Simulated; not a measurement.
Computed results, one entry a study. Some values are withheld and marked by numbers in brackets.

```
Lattice dynamics of SiC (Moissanite, P6_3mc)
1.0
     3.05644    0.00000    0.00000
    -1.52822    2.64695    0.00000
     0.00000    0.00000    5.01580
Si C
2 2
Direct
  0.33333 0.66667 0.00459
  0.66667 0.33333 0.50459
  0.33333 0.66667 0.38041
  0.66667 0.33333 0.88041
# method: DFT LDA, scalar-relativistic, plane waves, PAW
# program: unnamed code
# settings of one run: cutoff 420 eV, 9×9×6 k-mesh, fixed occupations
# cost: 4 runs, 4.5 min in all on 4 threads of Arm Neoverse N1, shared host (the runs of this entry)
# notes: Averaged over orientations, the strongest Raman line at 532 nm and 300 K is at 771 cm⁻¹, among the modes without the field; their longitudinal partners can be Raman active too. The tensors are the static, non-resonant ones, while 532 nm light (2.33 eV) lies above the computed gap. These are harmonic frequencies at zero temperature: anharmonic shifts, linewidths and thermal expansion are left out.
# space group after relaxation (within 0.01 Å): P6_3mc
# volume per atom: 10.1 Å³
# gap on the k-mesh: 2.13 eV
# highest optical mode at the zone centre (no LO-TO term): [1]
# top of the zone-centre spectrum with the field: 972 cm⁻¹
# lowest optical zone-centre mode: 258 cm⁻¹
# mean high-frequency dielectric constant: 7.01
# mean static dielectric constant: 10.5
# largest Born charge (third of the trace): 2.76 e
# imaginary modes at Γ (the only wavevector solved): none
```

**Question.** What are the withheld values?

[1] highest optical mode at the zone centre (no LO-TO term) (SiC (Moissanite, P6_3mc)): 841 cm⁻¹. Without the field, the optical modes at Γ span 258 to 841 cm⁻¹.

[Logs are printed without paths, hosts, clocks, repeated set-up lines and the standing remarks that a program may print on its own settings, such as how far it seeks lower states.]

[Hosts, paths, dates, database ids (printed as entryN), source tags and the programs' standing remarks are cut or masked in the printed files.]
